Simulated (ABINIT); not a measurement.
An input for ABINIT 10.8.3 (SiO2 (Ama2)):

```
acell 3*1.0 Angstrom
rprim 
  8.277060030000 0.000000000000 0.000000000000
  0.000000000000 4.404337970000 2.481015402100
  0.000000000000 -4.404337970000 2.481015402100
ntypat 2
znucl 14 8
natom 12
typat 1 1 1 1 2 2 2 2 2 2 2 2
xred 
  0.937329060000 0.668673480000 0.340236570000
  0.437329060000 0.340236570000 0.668673480000
  0.562670940000 0.668673480000 0.340236570000
  0.062670940000 0.340236570000 0.668673480000
  0.000000000000 0.603416780000 0.603416780000
  0.543319730000 0.031927880000 0.465325530000
  0.250000000000 0.261231990000 0.573612520000
  0.456680270000 0.465325530000 0.031927880000
  0.750000000000 0.573612520000 0.261231990000
  0.043319730000 0.465325530000 0.031927880000
  0.500000000000 0.603416780000 0.603416780000
  0.956680270000 0.031927880000 0.465325530000
pp_dirpath "pseudos"
pseudos "Si.upf, O.upf"
ecut 36
ngkpt 1 2 2
nshiftk 1
shiftk 0 0 0
kptopt 1
chksymbreak 0
istwfk *1
occopt 1
irdwfk 1
optdriver 3
nband 266
ecuteps 4.44
inclvkb 2
awtr 1
symchi 1
indata_prefix "in"
outdata_prefix "out"
tmpdata_prefix "tmp"
```

```sh
OMP_NUM_THREADS=1 mpirun -n 8 abinit run.abi > log
```

How long will it take on 8 MPI ranks of Arm Neoverse V2, shared host, and how much memory?

It took 70 s; on shared hardware allow 35 s to 2.3 min. Peak host memory was 3.4 GiB.

[Paths, hosts, dates, memory and timing lines, banners, echoed tables and standing remarks are left out of the program output.]

[Logs are printed without paths, hosts, clocks, repeated set-up lines and the standing remarks that a program may print on its own settings, such as how far it seeks lower states.]

[Runs of the session that timed out or met a known fault of the program may be left out.]

[Hosts, paths, dates, database ids (printed as entryN), source tags and the programs' standing remarks are cut or masked in the printed files.]

[G0W0 gaps are taken among the corrected bands and points alone; a level outside them can change the order at an edge.]

[Where the unnamed code stands beside ABINIT at settings called matched, ABINIT's density can come from a denser mesh and the files from another edition; pairs whose starting gaps differed by over 0.03 eV were left out, so agreement reads better than it is.]
